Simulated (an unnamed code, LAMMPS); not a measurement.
## Neighbourhoods of single atoms in glassy 45P2O5-55ZnO (mol %) (85 atoms)

Density of this cell: 3.07 g/cm³. The cell holds 85 atoms: 18 P, 11 Zn and 56 O. Its edges and angles: a = 10.556 Å, b = 10.556 Å, c = 10.556 Å, α = 90.0°, β = 90.0°, γ = 90.0°. 85 atoms (18 P, 11 Zn, 56 O) placed at random at 3.06 g/cm³, melted at 4000 K for 10 ps at fixed volume with the Morse and Coulomb pair potential with partial charges (Pedone, Malavasi, Menziani, Cormack and Segre, J. Phys. Chem. B 110, 11780 (2006)). Quenched from 4000 K to 300 K at 500 K/ps and fixed volume, held 10 ps at zero pressure, then minimised at fixed cell.

Method: Kohn-Sham DFT, PBE, PAW (set soft_2), plane waves (unnamed code; cutoff 420 eV, Γ point, fermi-dirac smearing of 0.025 eV), at the geometry as built.

The whole cell was solved; only parts of it are printed.

The surroundings of O70, which has 3 bonded neighbours where the commonest count for O is 2, nearest first, numbered as they follow in the input and with coordinates relative to it.

```
atom      x      y      z  distance (Å)  bonds  Löwdin charge (e)     Fx     Fy  Fz (eV/Å)
 O70   0.00   0.00   0.00          0.00      3              -0.98   2.26  -0.06      -1.65
 P14  -1.15   0.05   1.01          1.53      4               2.21  -1.63   2.00       0.87
Zn19   0.14   0.22  -1.97          1.99      4               1.54   0.62  -0.67      -0.76
Zn25   1.88  -0.48   0.55          2.01      4               1.54   0.33   0.18       0.45
 O63  -1.20  -1.35   1.64          2.44      3              -0.99   0.16  -2.71       1.13
 O77  -2.47   0.28   0.31          2.51      2              -0.96  -0.92   0.11      -0.95
 O82  -0.91   1.07   2.09          2.52      2              -0.95   0.48   0.29       0.28
 O37   2.72   1.25   0.20          3.00      2              -0.94  -1.29  -0.24       0.01
 O31  -0.77  -1.47  -2.55          3.04      2              -0.90  -1.15   1.14      -0.66
 O44   1.56  -0.64   2.68          3.16      2              -0.89   0.37  -0.16      -0.65
 O59  -0.06   2.12  -2.39          3.20      2              -0.87  -0.30   0.77      -0.04
 O83   2.63  -2.01  -0.61          3.37      2              -0.85  -0.66  -0.15      -0.86
 O52   1.78  -0.07  -3.02          3.51      2              -0.98  -1.21   0.18       1.12
 O60   0.27  -3.45  -1.30          3.70      1              -0.88   0.09  -0.02       0.39
Zn24  -2.72  -2.42   1.01          3.78      4               1.52  -1.47   0.80      -0.76
Zn22  -0.11  -2.98   2.39          3.83      4               1.53   1.24   0.14       1.00
 P12  -0.25  -2.87  -2.57          3.86      4               2.20   3.00  -0.21       1.92
Zn29  -3.83   1.05  -0.96          4.08      4               1.52  -0.19  -0.42       0.34
  P6   1.22  -0.16   4.06          4.24      4               2.23  -0.46  -1.09       0.91
Zn28  -1.04   2.67   3.13          4.25      4               1.54  -0.30  -0.66       0.83
 O66  -3.31  -2.72  -0.83          4.36      2              -0.95   0.52  -0.84       0.64
 P15   3.73   2.30  -0.15          4.39      4               2.23   1.11  -2.51       0.38
```

The column of bonds counts only the pairs O-P within 1.98 Å, O-Zn within 2.50 Å; other neighbours, such as metal atoms beside each other in a compound, aren't counted, and periodic images can show an atom twice.

The surroundings of P2, which bears the longest force, nearest first, numbered as they follow in the input and with coordinates relative to it.

```
atom      x      y      z  distance (Å)  bonds  Löwdin charge (e)     Fx     Fy  Fz (eV/Å)
  P2   0.00   0.00   0.00          0.00      4               2.22  -4.16  -2.68      -0.17
 O41  -1.40   0.39  -0.30          1.49      1              -0.85   0.95   0.52       0.33
 O36   0.31  -1.46   0.03          1.50      2              -0.91   1.03  -0.69       0.18
 O54   0.39   0.62   1.39          1.57      2              -0.73  -0.49   1.67       0.92
 O80   0.86   0.55  -1.22          1.59      2              -0.70   1.82   1.31      -2.29
 P11   1.25   0.76   2.70          3.07      4               2.26   2.46  -1.48      -0.20
  P9   1.73   0.81  -2.46          3.11      4               2.34   1.52   2.38       1.21
 O66   0.50   3.35  -0.05          3.39      2              -0.95   0.52  -0.84       0.64
 O84  -2.22  -1.82   1.86          3.42      2              -0.92   0.57   0.93       1.22
Zn29  -0.02  -3.44  -0.17          3.44      4               1.52  -0.19  -0.42       0.34
 O74  -2.13  -2.67  -0.50          3.45      3              -0.95   1.45  -0.47      -1.02
 O35   1.95  -0.53   2.80          3.46      2              -0.89  -0.01  -0.06      -0.29
 O33   2.82  -0.28  -2.44          3.74      2              -0.69  -0.87  -0.25      -0.46
 P15  -3.02  -2.19   0.64          3.79      4               2.23   1.11  -2.51       0.38
 O57  -3.71  -0.91   0.00          3.82      2              -0.73  -1.70   2.30       0.77
 O38   2.08   2.01   2.51          3.83      3              -0.94   0.64   1.30      -0.45
 O67  -3.00  -0.46  -2.35          3.84      2              -0.87   0.29   0.76      -0.28
 O53  -1.91   3.30  -0.51          3.85      2              -0.73  -2.34  -1.49       0.66
Zn21  -1.91  -2.23  -2.50          3.86      4               1.51  -0.10  -0.73      -0.25
 O42  -0.09  -2.10  -3.25          3.87      2              -0.97  -0.83   0.57       1.95
 O61   2.47   2.15  -2.25          3.97      2              -0.73  -3.18  -1.76      -1.47
  P4  -0.53   3.88  -1.04          4.05      4               2.22   2.38   0.72      -0.04
 P10  -3.86   0.04  -1.22          4.05      4               2.27   1.37  -2.82      -1.70
 O49  -3.19   2.17   1.29          4.06      2              -0.75   1.59  -2.15      -1.35
 O64  -0.40   3.25  -2.41          4.06      2              -0.94  -0.14  -0.38      -0.97
 O51   1.06   0.91  -3.83          4.08      2              -0.69   0.48  -2.32       0.98
 O46  -3.78   1.58  -0.97          4.20      2              -0.67  -0.84  -0.26      -0.86
Zn24   1.09   3.65   1.80          4.21      4               1.52  -1.47   0.80      -0.76
 O79   0.58   1.03   4.10          4.27      2              -0.72  -1.58  -1.04       0.74
  P5  -3.32   2.82  -0.12          4.36      4               2.28   0.41   3.36       2.69
 O77   1.33  -4.21   1.09          4.55      2              -0.96  -0.92   0.11      -0.95
 O59   3.74  -2.37  -1.61          4.71      2              -0.87  -0.30   0.77      -0.04
Zn26  -1.78  -2.64   3.54          4.76      3               1.52   0.71  -0.74       0.26
 O85  -2.99   1.16   3.59          4.82      2              -0.92   0.59  -1.06      -0.30
 O60   4.07   2.62  -0.52          4.87      1              -0.88   0.09  -0.02       0.39
 P18   4.10  -1.16  -2.41          4.90      4               2.30   1.60  -1.65       0.17
 O68  -0.48   4.01   2.93          4.99      2              -0.99   0.97  -0.39      -0.50
 P13  -3.58   2.27   2.78          5.07      4               2.26  -0.68   0.85       1.84
 P12   3.56   3.20  -1.78          5.10      4               2.20   3.00  -0.21       1.92
 O62  -1.10   1.62  -4.73          5.12      3              -0.91  -0.63  -0.81       0.14
Zn28   2.76  -1.82   3.92          5.13      4               1.54  -0.30  -0.66       0.83
 O37  -4.03  -3.24   0.99          5.27      2              -0.94  -1.29  -0.24       0.01
  P8   0.51  -2.65  -4.54          5.28      4               2.20   0.56  -0.34      -1.16
 O32  -0.53  -5.18  -1.00          5.30      2              -0.92  -0.51   1.72      -0.11
  P1   0.38   1.68  -5.04          5.32      4               2.26   0.45   3.41      -1.01
 O82   2.90  -3.42   2.88          5.33      2              -0.95   0.48   0.29       0.28
```

The column of bonds counts only the pairs O-P within 1.98 Å, O-Zn within 2.50 Å; other neighbours, such as metal atoms beside each other in a compound, aren't counted, and periodic images can show an atom twice.

The surroundings of Zn21, one of the 11 Zn atoms, nearest first, numbered as they follow in the input and with coordinates relative to it.

```
atom      x      y      z  distance (Å)  bonds  Löwdin charge (e)     Fx     Fy  Fz (eV/Å)
Zn21   0.00   0.00   0.00          0.00      4               1.51  -0.10  -0.73      -0.25
 O71  -1.06  -1.43  -0.83          1.96      2              -0.96   1.03   1.21      -0.57
 O42   1.82   0.13  -0.75          1.97      2              -0.97  -0.83   0.57       1.95
 O74  -0.22  -0.44   2.00          2.06      3              -0.95   1.45  -0.47      -1.02
 O67  -1.09   1.77   0.15          2.08      2              -0.87   0.29   0.76      -0.28
  P8   2.42  -0.42  -2.04          3.19      4               2.20   0.56  -0.34      -1.16
Zn29   1.89  -1.21   2.33          3.24      4               1.52  -0.19  -0.42       0.34
 P10  -1.95   2.26   1.28          3.25      4               2.27   1.37  -2.82      -1.70
 P15  -1.11   0.04   3.14          3.33      4               2.23   1.11  -2.51       0.38
 P17  -1.93  -2.65  -0.67          3.35      4               2.22  -0.35   1.10       1.36
 O57  -1.80   1.32   2.50          3.35      2              -0.73  -1.70   2.30       0.77
 O41   0.51   2.61   2.20          3.45      1              -0.85   0.95   0.52       0.33
 O36   2.22   0.76   2.53          3.45      2              -0.91   1.03  -0.69       0.18
 O69  -1.91   1.16  -2.67          3.48      2              -0.90   1.32  -0.22       0.33
 O76   1.45  -0.08  -3.17          3.49      2              -1.00  -1.97   0.68      -1.94
 O32   1.38  -2.95   1.50          3.59      2              -0.92  -0.51   1.72      -0.11
 O56   2.67  -1.91  -1.98          3.84      2              -0.97   0.24  -2.51       0.40
 O52  -3.06  -2.33   0.27          3.86      2              -0.98  -1.21   0.18       1.12
  P2   1.91   2.23   2.50          3.86      4               2.22  -4.16  -2.68      -0.17
Zn20  -0.90   2.85  -2.59          3.95      4               1.53  -1.62   0.36      -0.28
 O78  -3.41   1.88   0.83          3.98      2              -0.72  -1.10   1.29       0.88
 O40  -1.20  -3.90  -0.27          4.09      2              -0.92   0.50  -1.16      -0.04
 O80   2.77   2.78   1.28          4.13      2              -0.70   1.82   1.31      -2.29
 O81  -3.92   0.58  -1.24          4.15      2              -0.71  -0.84  -0.41       1.44
 O37  -2.12  -1.01   3.49          4.20      2              -0.94  -1.29  -0.24       0.01
  P7  -3.30   0.62  -2.69          4.30      4               2.25  -0.16   1.08      -1.84
 O84  -0.31   0.41   4.36          4.39      2              -0.92   0.57   0.93       1.22
 O47   3.74   0.27  -2.37          4.44      2              -0.98   1.10   1.04      -0.06
 O72  -2.62  -2.92  -2.08          4.44      2              -0.76   0.22  -1.19      -1.62
 O46  -1.86   3.81   1.53          4.51      2              -0.67  -0.84  -0.26      -0.86
 O62   0.82   3.85  -2.23          4.52      3              -0.91  -0.63  -0.81       0.14
 O51   2.97   3.14  -1.33          4.52      2              -0.69   0.48  -2.32       0.98
Zn26   0.14  -0.42  -4.51          4.53      3               1.52   0.71  -0.74       0.26
 O39  -3.32  -0.89  -3.10          4.63      2              -0.76   0.73   0.95      -0.17
 P18  -4.54   1.07   0.09          4.66      4               2.30   1.60  -1.65       0.17
  P9   3.65   3.04   0.04          4.75      4               2.34   1.52   2.38       1.21
  P4   1.38  -4.45   1.46          4.89      4               2.22   2.38   0.72      -0.04
 O50   0.28  -3.95  -2.90          4.91      2              -0.95   0.18  -0.11       0.96
 O59  -4.90  -0.14   0.89          4.99      2              -0.87  -0.30   0.77      -0.04
 O33   4.73   1.95   0.06          5.12      2              -0.69  -0.87  -0.25      -0.46
  P1   2.29   3.91  -2.54          5.19      4               2.26   0.45   3.41      -1.01
Zn27  -0.01  -5.06  -1.32          5.23      5               1.51  -0.45   1.58       0.19
 O77   3.25  -1.99   3.59          5.23      2              -0.96  -0.92   0.11      -0.95
 O75  -2.09   4.46  -1.94          5.29      3              -0.96   2.89   0.55       0.09
Zn19  -4.70  -2.04   1.32          5.29      4               1.54   0.62  -0.67      -0.76
 O64   1.52  -5.08   0.09          5.30      2              -0.94  -0.14  -0.38      -0.97
```

The column of bonds counts only the pairs O-P within 1.98 Å, O-Zn within 2.50 Å; other neighbours, such as metal atoms beside each other in a compound, aren't counted, and periodic images can show an atom twice.

Local excerpt of 46 atoms (numbers count through the whole input) about O46, whose charge lies farthest from its element's mean; x, y, z are measured from there.

```
atom      x      y      z  distance (Å)  bonds  Löwdin charge (e)     Fx     Fy  Fz (eV/Å)
 O46   0.00   0.00   0.00          0.00      2              -0.67  -0.84  -0.26      -0.86
 P10  -0.08  -1.54  -0.26          1.57      4               2.27   1.37  -2.82      -1.70
  P5   0.46   1.25   0.85          1.58      4               2.28   0.41   3.36       2.69
 O49   0.59   0.59   2.25          2.40      2              -0.75   1.59  -2.15      -1.35
 O78  -1.55  -1.93  -0.71          2.57      2              -0.72  -1.10   1.29       0.88
 O67   0.77  -2.04  -1.38          2.58      2              -0.87   0.29   0.76      -0.28
 O53   1.87   1.72   0.45          2.58      2              -0.73  -2.34  -1.49       0.66
 O57   0.06  -2.49   0.97          2.67      2              -0.73  -1.70   2.30       0.77
 O41   2.37  -1.19   0.66          2.74      1              -0.85   0.95   0.52       0.33
 O83  -0.34   2.48   1.14          2.75      2              -0.85  -0.66  -0.15      -0.86
 O60  -2.71   1.04   0.45          2.94      1              -0.88   0.09  -0.02       0.39
 O34  -2.17   1.46  -1.98          3.29      2              -0.77   0.64   2.00       0.83
 O40   0.67   2.85  -1.81          3.44      2              -0.92   0.50  -1.16      -0.04
 O75  -0.23   0.65  -3.47          3.54      3              -0.96   2.89   0.55       0.09
 P12  -3.22   1.62  -0.81          3.70      4               2.20   3.00  -0.21       1.92
Zn27   1.86   1.69  -2.85          3.80      5               1.51  -0.45   1.58       0.19
  P3  -1.73   0.72  -3.31          3.80      4               2.20  -1.74  -3.29      -0.45
 P13   0.19   0.69   3.75          3.82      4               2.26  -0.68   0.85       1.84
 O73  -2.21  -0.68  -3.04          3.82      1              -0.96  -0.51  -1.12       0.19
  P4   3.24   2.30  -0.07          3.98      4               2.22   2.38   0.72      -0.04
 O64   3.38   1.67  -1.44          4.03      2              -0.94  -0.14  -0.38      -0.97
 O45  -1.29   0.81   3.75          4.05      2              -0.91  -0.87   0.23      -0.32
 P18  -2.68  -2.74  -1.44          4.09      4               2.30   1.60  -1.65       0.17
 P15   0.75  -3.77   1.61          4.16      4               2.23   1.11  -2.51       0.38
  P2   3.78  -1.58   0.97          4.20      4               2.22  -4.16  -2.68      -0.17
Zn20   0.97  -0.96  -4.12          4.34      4               1.53  -1.62   0.36      -0.28
Zn21   1.86  -3.81  -1.53          4.51      4               1.51  -0.10  -0.73      -0.25
 O61  -4.31   0.57  -1.28          4.54      2              -0.73  -3.18  -1.76      -1.47
 O74   1.64  -4.25   0.47          4.58      3              -0.95   1.45  -0.47      -1.02
 O33  -3.96  -1.86  -1.47          4.61      2              -0.69  -0.87  -0.25      -0.46
 O62   2.68   0.04  -3.76          4.62      3              -0.91  -0.63  -0.81       0.14
 O85   0.78  -0.42   4.56          4.64      2              -0.92   0.59  -1.06      -0.30
 P17  -0.07   4.10  -2.21          4.65      4               2.22  -0.35   1.10       1.36
 O84   1.55  -3.40   2.83          4.68      2              -0.92   0.57   0.93       1.22
 O66   4.27   1.77   0.92          4.72      2              -0.95   0.52  -0.84       0.64
 O43   0.92   2.01   4.17          4.72      2              -0.78  -1.86   0.34      -0.74
 O81  -2.06  -3.22  -2.77          4.72      2              -0.71  -0.84  -0.41       1.44
 O52  -1.20   4.42  -1.27          4.75      2              -0.98  -1.21   0.18       1.12
 O80   4.63  -1.03  -0.25          4.75      2              -0.70   1.82   1.31      -2.29
Zn25  -1.10   4.01   2.31          4.76      4               1.54   0.33   0.18       0.45
 O31  -3.74   3.01  -0.80          4.87      2              -0.90  -1.15   1.14      -0.66
 O54   4.17  -0.96   2.36          4.89      2              -0.73  -0.49   1.67       0.92
 O69  -0.04  -2.64  -4.20          4.97      2              -0.90   1.32  -0.22       0.33
 O32   3.24   3.80  -0.04          4.99      2              -0.92  -0.51   1.72      -0.11
 O59  -3.04  -3.95  -0.64          5.03      2              -0.87  -0.30   0.77      -0.04
 O36   4.09  -3.04   1.00          5.19      2              -0.91   1.03  -0.69       0.18
```

The column of bonds counts only the pairs O-P within 1.98 Å, O-Zn within 2.50 Å; other neighbours, such as metal atoms beside each other in a compound, aren't counted, and periodic images can show an atom twice.

Neighbours are counted within 1.98 Å (O-P), 2.50 Å (O-Zn).

Length of the force by element and coordination:

```
element  coordination  atoms  mean length of the force (eV/Å)  spread  least  most
      O           all     56                             1.66   0.809  0.103  3.92
      O             1      3                            0.925   0.371  0.404  1.24
      O             2     47                             1.64   0.793  0.103  3.92
      O             3      6                             2.18   0.755   1.03  2.95
      P           all     18                             2.83   0.951   1.34  4.95
     Zn           all     11                             1.19   0.429  0.575  1.84
     Zn             3      2                             1.02  0.0338  0.986  1.05
     Zn             4      8                             1.17   0.467  0.575  1.84
     Zn             5      1                             1.65       0   1.65  1.65
```

Löwdin charges by element and coordination (they lack the spilled electrons, 0.098 e an atom on average):

```
element  coordination  atoms  mean charge (e)  spread   least    most
      O           all     56           -0.872  0.0995   -1.00  -0.674
      O             1      3           -0.897   0.048  -0.963  -0.850
      O             2     47           -0.860   0.102   -1.00  -0.674
      O             3      6           -0.957  0.0283  -0.993  -0.907
      P           all     18             2.24  0.0374    2.20    2.34
     Zn           all     11             1.53  0.0111    1.51    1.54
     Zn             3      2             1.53  0.0071    1.52    1.54
     Zn             4      8             1.53  0.0108    1.51    1.54
     Zn             5      1             1.51       0    1.51    1.51
```

The quench rate of 500 K/ps is many orders above laboratory rates, so the cell is likely richer in defects and strain than a real sample. The network of bonds at the start is that of the classical potential that made the cell, and needn't be the one that DFT or experiment would give. Only the Γ point is sampled, in a cell whose shortest periodic width is 11 Å. The Löwdin charges lack the electrons that the projection spills, 0.098 e an atom on average.

Cost of the run (unnamed code, SCF and DOS, PBE, Zn11P18O56, 85 atoms, k-mesh 1×1×1, cutoff 420 eV): 21 s of wall time on 4 threads of Arm Neoverse V2, shared host.

[Logs are printed without paths, hosts, clocks, repeated set-up lines and the standing remarks that a program may print on its own settings, such as how far it seeks lower states.]

[Hosts, paths, dates, database ids (printed as entryN), source tags and the programs' standing remarks are cut or masked in the printed files.]
